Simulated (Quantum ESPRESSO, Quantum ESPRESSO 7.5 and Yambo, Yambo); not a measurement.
# A GW chain in Yambo: WS2 (2H monolayer)

Wanted: ground state, empty states, screening and self-energy for WS2 (2H monolayer).

Main program and level: Quantum ESPRESSO 7.5 and Yambo 5.3.0; PBE and many-body steps on it, plane waves.

**Experimental background.**

- Gap 2.09 eV: optical gap, neutral bright A exciton emission at K (includes exciton binding); photoluminescence; 5 K; monolayer (exfoliated monolayer on SiO2/Si, not encapsulated) on SiO2/Si (“Excitons and trions in WSSe monolayers”, 2022, arxiv:2209.10521).

- Gap 2.27 eV: quasiparticle gap, capped by bilayer graphene, n=1 energy plus inferred exciton binding energy; reflectance contrast spectroscopy with empirical scaling; 70 K; monolayer (exfoliated monolayer covered with bilayer graphene) on fused silica (“Coulomb engineering of the bandgap and excitons in two-dimensional materials”, 2017, pmc:5418602).

- Gap 2.4 eV: quasiparticle direct gap at K, n=1 exciton energy plus estimated binding energy; reflectance contrast with empirical exciton scaling; 70 K; monolayer (exfoliated uncapped monolayer on fused silica) on fused silica (“Coulomb engineering of the bandgap in 2D semiconductors”, 2017, arxiv:1702.01204).

- Gap 2.14 eV: transport (quasiparticle) gap of monolayer from electron and hole threshold voltage difference; ionic liquid gated FET transport; 240 K; monolayer (exfoliated monolayer on SiO2/Si covered by DEME-TFSI ionic liquid) (“Mono- and Bilayer WS2 Light-Emitting Transistors”, 2014, arxiv:1403.7551).

- Gap 1.963 eV: optical gap, A exciton PL peak at room temperature; photoluminescence; 300 K; monolayer (pristine CVD-grown monolayer) (“Sulfur Vacancy Related Optical Transitions in Graded Alloys of MoxW1-xS2 Monolayers”, 2023, arxiv:2308.14990).

This is a selection; 30 further reports are not listed.

## 1. The starting structure

The cell holds 3 atoms: 1 W and 2 S. Its edges and angles: a = 3.187 Å, b = 3.187 Å, c = 16.000 Å, α = 90.0°, β = 90.0°, γ = 120.0°. Vacuum lies along c.

The structure was relaxed with PBE. The runs that relaxed it are not among those shown. Spin-orbit coupling is left out unless a step names it.

## 2. Ground state

This step: Quantum ESPRESSO 7.5; DFT, PBE, plane waves, norm-conserving pseudopotentials.

The ground-state density comes first.

The input, pw.in:

```
&control
  calculation = 'scf'
  prefix = 'x'
  outdir = 'o'
  pseudo_dir = 'pseudo'
/
&system
  ibrav = 0
  nat = 3
  ntyp = 2
  ecutwfc = 62.0
  nbnd = 18
  force_symmorphic = .true.
/
&electrons
  conv_thr = 1e-10
  electron_maxstep = 80
  mixing_beta = 0.5
/
ATOMIC_SPECIES
  W 183.84 W.upf
  S 32.06 S.upf
CELL_PARAMETERS angstrom
  3.1869316859 0.0000000000 0.0000000000
  -1.5934658430 2.7599638001 0.0000000000
  0.0000000000 0.0000000000 16.0000000000
ATOMIC_POSITIONS crystal
  W 0.3333333333 0.6666666667 0.5000000000
  S 0.6666666667 0.3333333333 0.5982131477
  S 0.6666666667 0.3333333333 0.4017868523
K_POINTS automatic
  12 12 1 0 0 0
```

Started as:

```sh
$ OMP_NUM_THREADS=1 mpirun -n 8 pw.x -nk 8 -in pw.in > pw.out
```

The log of the run:

```text
Program PWSCF v.7.5 starts

     This program is part of the open-source Quantum ESPRESSO suite
     for quantum simulation of materials; please cite
         "P. Giannozzi et al., J. Phys.:Condens. Matter 21 395502 (2009);
         "P. Giannozzi et al., J. Phys.:Condens. Matter 29 465901 (2017);
         "P. Giannozzi et al., J. Chem. Phys. 152 154105 (2020);
     in publications or presentations arising from this work. More details at
     Message from routine setup:
     using ibrav=0 with symmetry is DISCOURAGED, use correct ibrav instead

     G-vector sticks info

     bravais-lattice index     =            0
     lattice parameter (alat)  =       6.0224  a.u.
     unit-cell volume          =     949.7137 (a.u.)^3
     number of atoms/cell      =            3
     number of atomic types    =            2
     number of electrons       =        26.00
     number of Kohn-Sham states=           18
     kinetic-energy cutoff     =      62.0000  Ry
     charge density cutoff     =     248.0000  Ry
     scf convergence threshold =      1.0E-10
     mixing beta               =       0.5000
     number of iterations used =            8  plain     mixing
     Exchange-correlation= PBE
                           (   1   4   3   4   0   0   0)

     celldm(1)=   6.022428  celldm(2)=   0.000000  celldm(3)=   0.000000
     celldm(4)=   0.000000  celldm(5)=   0.000000  celldm(6)=   0.000000

     crystal axes: (cart. coord. in units of alat)
               a(1) = (   1.000000   0.000000   0.000000 )
               a(2) = (  -0.500000   0.866025   0.000000 )
               a(3) = (   0.000000   0.000000   5.020503 )

     reciprocal axes: (cart. coord. in units 2 pi/alat)
               b(1) = (  1.000000  0.577350 -0.000000 )
               b(2) = (  0.000000  1.154701  0.000000 )
               b(3) = (  0.000000 -0.000000  0.199183 )
     Pseudo is Norm-conserving + core correction, Zval = 14.0
     Generated using ONCVPSP code by D. R. Hamann
     Using radial grid of 1396 points,  8 beta functions with:
     Pseudo is Norm-conserving + core correction, Zval =  6.0
     Generated using ONCVPSP code by D. R. Hamann
     Using radial grid of 1146 points,  6 beta functions with:
     W                14.00   183.84000     W ( 1.00)
     S                 6.00    32.06000     S ( 1.00)

     12 Sym. Ops. (no inversion) found

   Cartesian axes

     site n.     atom                  positions (alat units)
         1        W      tau(   1) = (  -0.0000000   0.5773503   2.5102515  )
         2        S      tau(   2) = (   0.5000000   0.2886751   3.0033309  )
         3        S      tau(   3) = (   0.5000000   0.2886751   2.0171721  )

     number of k points=    19
                       cart. coord. in units 2pi/alat
        k(    1) = (   0.0000000   0.0000000   0.0000000), wk =   0.0138889
        k(    2) = (   0.0000000   0.0962250   0.0000000), wk =   0.0833333
        k(    3) = (   0.0000000   0.1924501   0.0000000), wk =   0.0833333
        k(    4) = (   0.0000000   0.2886751   0.0000000), wk =   0.0833333
        k(    5) = (   0.0000000   0.3849002   0.0000000), wk =   0.0833333
        k(    6) = (   0.0000000   0.4811252   0.0000000), wk =   0.0833333
        k(    7) = (   0.0000000  -0.5773503   0.0000000), wk =   0.0416667
        k(    8) = (   0.0833333   0.1443376   0.0000000), wk =   0.0833333
        k(    9) = (   0.0833333   0.2405626   0.0000000), wk =   0.1666667
        k(   10) = (   0.0833333   0.3367877   0.0000000), wk =   0.1666667
     [... 7 further rows ...]
        k(   18) = (   0.2500000   0.5292377   0.0000000), wk =   0.1666667
        k(   19) = (   0.3333333   0.5773503   0.0000000), wk =   0.0277778

     Dense  grid:    62407 G-vectors     FFT dimensions: (  32,  32, 160)

     Initial potential from superposition of free atoms

     starting charge      25.9994, renormalised to      26.0000
     Starting wfcs are   18 randomized atomic wfcs

     per-process dynamical memory:    51.4 Mb

     Self-consistent Calculation

     iteration #  1     ecut=    62.00 Ry     beta= 0.50

     Threshold (ethr) on eigenvalues was too large:
     Diagonalizing with lowered threshold

     total energy              =    -196.01578828 Ry
     estimated scf accuracy    <       0.09601047 Ry

     iteration #  2     ecut=    62.00 Ry     beta= 0.50

     total energy              =    -196.02487284 Ry
     estimated scf accuracy    <       0.02864383 Ry

     iteration #  3     ecut=    62.00 Ry     beta= 0.50

     total energy              =    -196.03042314 Ry
     estimated scf accuracy    <       0.03230856 Ry

     iteration #  4     ecut=    62.00 Ry     beta= 0.50

     total energy              =    -196.03453311 Ry
     estimated scf accuracy    <       0.00073704 Ry

     iteration #  5     ecut=    62.00 Ry     beta= 0.50

     total energy              =    -196.03468669 Ry
     estimated scf accuracy    <       0.00037476 Ry

     iteration #  6     ecut=    62.00 Ry     beta= 0.50

     total energy              =    -196.03472203 Ry
     estimated scf accuracy    <       0.00001566 Ry

     iteration #  7     ecut=    62.00 Ry     beta= 0.50

     total energy              =    -196.03472791 Ry
     estimated scf accuracy    <       0.00000182 Ry

     iteration #  8     ecut=    62.00 Ry     beta= 0.50

     total energy              =    -196.03472776 Ry
     estimated scf accuracy    <       0.00000069 Ry

     iteration #  9     ecut=    62.00 Ry     beta= 0.50

     total energy              =    -196.03472795 Ry
     estimated scf accuracy    <       0.00000008 Ry

     iteration # 10     ecut=    62.00 Ry     beta= 0.50

     total energy              =    -196.03472795 Ry
     estimated scf accuracy    <       0.00000001 Ry

     iteration # 11     ecut=    62.00 Ry     beta= 0.50

     total energy              =    -196.03472796 Ry
     estimated scf accuracy    <          9.8E-10 Ry

     iteration # 12     ecut=    62.00 Ry     beta= 0.50

     total energy              =    -196.03472796 Ry
     estimated scf accuracy    <          1.1E-10 Ry

     iteration # 13     ecut=    62.00 Ry     beta= 0.50

     End of self-consistent calculation

          k = 0.0000 0.0000 0.0000 (  7833 PWs)   bands (ev):

   -73.4103 -37.6401 -37.4887 -37.4887 -14.0833 -12.4619  -5.6711  -2.1900
    -2.1900  -1.4560  -0.9677  -0.9677   0.6068   3.5180   3.5180   3.6644
     3.6644   5.5754

          k = 0.0000 0.0962 0.0000 (  7843 PWs)   bands (ev):

   -73.4092 -37.6360 -37.5110 -37.4939 -13.9700 -12.4200  -5.5349  -2.4869
    -2.0792  -1.8552  -1.1459  -0.7682   0.5483   3.3897   3.4196   3.5639
     3.7293   5.8697

          k = 0.0000 0.1925 0.0000 (  7875 PWs)   bands (ev):

   -73.4063 -37.6251 -37.5716 -37.5080 -13.6472 -12.3011  -5.1676  -3.1748
    -2.4987  -1.7739  -1.5618  -0.7578   0.2854   3.0003   3.3467   3.4352
     4.2152   6.3520

          k = 0.0000 0.2887 0.0000 (  7885 PWs)   bands (ev):

     [... further k-points ...]

     highest occupied, lowest unoccupied level (ev):     0.6478    2.4591

!    total energy              =    -196.03472796 Ry
     estimated scf accuracy    <          4.9E-11 Ry

     The total energy is the sum of the following terms:
     one-electron contribution =    -783.52397267 Ry
     hartree contribution      =     392.45804615 Ry
     xc contribution           =     -45.87677101 Ry
     ewald contribution        =     240.90796958 Ry

     convergence has been achieved in  13 iterations

     XML data file, charge density, pseudopotentials, collected wavefunctions

=------------------------------------------------------------------------------=
   JOB DONE.
=------------------------------------------------------------------------------=
```

It took 12 s on 8 MPI ranks of Arm Neoverse V1, shared host; peak memory 0.72 GiB.

Numbers from this step:

```
total energy               : -2667.1884 eV
gap                        : 1.811 eV
k of the valence top       : 0.3333, 0.3333, 0
k of the conduction bottom : 0.3333, 0.3333, 0
least direct gap           : 1.811 eV
```

The gap is direct, at (0.333, 0.333, 0.000).

## 3. Bands along the symmetry lines

Levels along a band path, at the cheap level, show where the edges lie and whether the meshes to come will hold them.

The input, pw.in:

```
&control
  calculation = 'bands'
  prefix = 'x'
  outdir = 'o'
  pseudo_dir = 'pseudo'
/
&system
  ibrav = 0
  nat = 3
  ntyp = 2
  ecutwfc = 62.0
  nbnd = 19
  force_symmorphic = .true.
/
&electrons
  conv_thr = 1e-9
  electron_maxstep = 80
  diago_full_acc = .true.
  diago_thr_init = 5e-6
/
ATOMIC_SPECIES
  W 183.84 W.upf
  S 32.06 S.upf
CELL_PARAMETERS angstrom
  3.1869316859 0.0000000000 0.0000000000
  -1.5934658430 2.7599638001 0.0000000000
  0.0000000000 0.0000000000 16.0000000000
ATOMIC_POSITIONS crystal
  W 0.3333333333 0.6666666667 0.5000000000
  S 0.6666666667 0.3333333333 0.5982131477
  S 0.6666666667 0.3333333333 0.4017868523
K_POINTS crystal
  25
  0.00000000 0.00000000 0.00000000 1
  0.06250000 0.00000000 0.00000000 1
  0.12500000 0.00000000 0.00000000 1
  0.18750000 0.00000000 0.00000000 1
  0.25000000 0.00000000 0.00000000 1
  0.31250000 0.00000000 0.00000000 1
  0.37500000 0.00000000 0.00000000 1
  0.43750000 0.00000000 0.00000000 1
  0.50000000 0.00000000 0.00000000 1
  0.47916667 0.04166667 0.00000000 1
  0.45833333 0.08333333 0.00000000 1
  0.43750000 0.12500000 0.00000000 1
  0.41666666 0.16666666 0.00000000 1
  0.39583333 0.20833333 0.00000000 1
  0.37500000 0.25000000 0.00000000 1
  0.35416666 0.29166666 0.00000000 1
  0.33333333 0.33333333 0.00000000 1
  0.29166666 0.29166666 0.00000000 1
  0.25000000 0.25000000 0.00000000 1
  0.20833333 0.20833333 0.00000000 1
  0.16666666 0.16666666 0.00000000 1
  0.12500000 0.12500000 0.00000000 1
  0.08333333 0.08333333 0.00000000 1
  0.04166667 0.04166667 0.00000000 1
  0.00000000 0.00000000 0.00000000 1
```

The log of the run:

```text
[banner, memory and clock lines left out]
Program PWSCF v.7.5 starts

     Atomic positions and unit cell read from directory:
     o/x.save/

     Message from routine setup:
     using ibrav=0 with symmetry is DISCOURAGED, use correct ibrav instead

     G-vector sticks info

     bravais-lattice index     =            0
     lattice parameter (alat)  =       6.0224  a.u.
     unit-cell volume          =     949.7137 (a.u.)^3
     number of atoms/cell      =            3
     number of atomic types    =            2
     number of electrons       =        26.00
     number of Kohn-Sham states=           19
     kinetic-energy cutoff     =      62.0000  Ry
     charge density cutoff     =     248.0000  Ry
     Exchange-correlation= PBE
                           (   1   4   3   4   0   0   0)

     celldm(1)=   6.022428  celldm(2)=   0.000000  celldm(3)=   0.000000
     celldm(4)=   0.000000  celldm(5)=   0.000000  celldm(6)=   0.000000

     crystal axes: (cart. coord. in units of alat)
               a(1) = (   1.000000   0.000000   0.000000 )
               a(2) = (  -0.500000   0.866025   0.000000 )
               a(3) = (   0.000000   0.000000   5.020503 )

     reciprocal axes: (cart. coord. in units 2 pi/alat)
               b(1) = (  1.000000  0.577350 -0.000000 )
               b(2) = (  0.000000  1.154701  0.000000 )
               b(3) = (  0.000000 -0.000000  0.199183 )
     Pseudo is Norm-conserving + core correction, Zval = 14.0
     Generated using ONCVPSP code by D. R. Hamann
     Using radial grid of 1396 points,  8 beta functions with:
     Pseudo is Norm-conserving + core correction, Zval =  6.0
     Generated using ONCVPSP code by D. R. Hamann
     Using radial grid of 1146 points,  6 beta functions with:
     W                14.00   183.84000     W ( 1.00)
     S                 6.00    32.06000     S ( 1.00)

     12 Sym. Ops. (no inversion) found

   Cartesian axes

     site n.     atom                  positions (alat units)
         1        W      tau(   1) = (  -0.0000000   0.5773503   2.5102515  )
         2        S      tau(   2) = (   0.5000000   0.2886751   3.0033309  )
         3        S      tau(   3) = (   0.5000000   0.2886751   2.0171721  )

     number of k points=    25
                       cart. coord. in units 2pi/alat
        k(    1) = (   0.0000000   0.0000000   0.0000000), wk =   0.0800000
        k(    2) = (   0.0625000   0.0360844   0.0000000), wk =   0.0800000
        k(    3) = (   0.1250000   0.0721688   0.0000000), wk =   0.0800000
[...]
[... 13 further rows ...]
        k(   24) = (   0.0416667   0.0721688   0.0000000), wk =   0.0800000
        k(   25) = (   0.0000000   0.0000000   0.0000000), wk =   0.0800000

     Dense  grid:    62407 G-vectors     FFT dimensions: (  32,  32, 160)

     The potential is recalculated from file :
     o/x.save/charge-density

     Starting wfcs are   18 randomized atomic wfcs +    1 random wfcs

     Band Structure Calculation

     End of band structure calculation

          k = 0.0000 0.0000 0.0000 (  7833 PWs)   bands (ev):

   -73.4103 -37.6400 -37.4886 -37.4886 -14.0833 -12.4618  -5.6711  -2.1899
    -2.1899  -1.4559  -0.9676  -0.9676   0.6068   3.5180   3.5180   3.6644
     3.6644   5.5754   6.2014

          k = 0.0625 0.0361 0.0000 (  7839 PWs)   bands (ev):

   -73.4096 -37.6377 -37.5013 -37.4915 -14.0192 -12.4381  -5.5937  -2.3622
[...]
3.6407   5.7608   6.4073

          k = 0.1250 0.0722 0.0000 (  7867 PWs)   bands (ev):

[...]
3.9549   6.1011   6.4901

[...]
k = 0.0417 0.0722 0.0000 (  7841 PWs)   bands (ev):

[...]
3.6836   5.8107   6.2907

          k = 0.0000 0.0000 0.0000 (  7833 PWs)   bands (ev):

   -73.4103 -37.6400 -37.4886 -37.4886 -14.0833 -12.4618  -5.6711  -2.1899
    -2.1899  -1.4559  -0.9676  -0.9676   0.6068   3.5180   3.5180   3.6644
     3.6644   5.5754   6.2014

     XML data file, pseudopotentials, collected wavefunctions
```

Wall time 4.8 s (8 MPI ranks); peak memory 0.62 GiB; 37 s of CPU time.

This step gave:

- gap: 1.811 eV
- k of the valence top: 0.3333, 0.3333, 0
- k of the conduction bottom: 0.3333, 0.3333, 0
- least direct gap: 1.811 eV

The gap is 1.811 eV, as in the run before at this level.

Electronic bands along the path, in eV, zero at the top of the highest filled band:

```tsv
point	band 10	band 11	band 12	band 13	band 14	band 15	band 16	band 17
Γ	-2.10	-1.62	-1.62	-0.04	2.87	2.87	3.02	3.02
halfway	-2.67	-2.01	-1.65	-0.85	2.31	2.53	3.14	4.07
M	-3.39	-2.12	-1.28	-0.92	2.84	3.28	4.03	4.69
halfway	-3.42	-2.79	-2.14	-0.43	2.52	3.54	3.81	4.75
K	-3.88	-3.23	-2.37	0.00	1.81	3.33	4.01	5.49
halfway	-3.42	-2.27	-1.37	-0.85	2.02	2.78	2.97	4.52
Γ	-2.10	-1.62	-1.62	-0.04	2.87	2.87	3.02	3.02
```

(Part 1 of 3 ends here.)

[Paths, hosts, dates, memory and timing lines, banners, echoed tables and standing remarks are left out of the program output.]

[Logs are printed without paths, hosts, clocks, repeated set-up lines and the standing remarks that a program may print on its own settings, such as how far it seeks lower states.]

[Runs of the session that timed out or met a known fault of the program may be left out.]

[Hosts, paths, dates, database ids (printed as entryN), source tags and the programs' standing remarks are cut or masked in the printed files.]
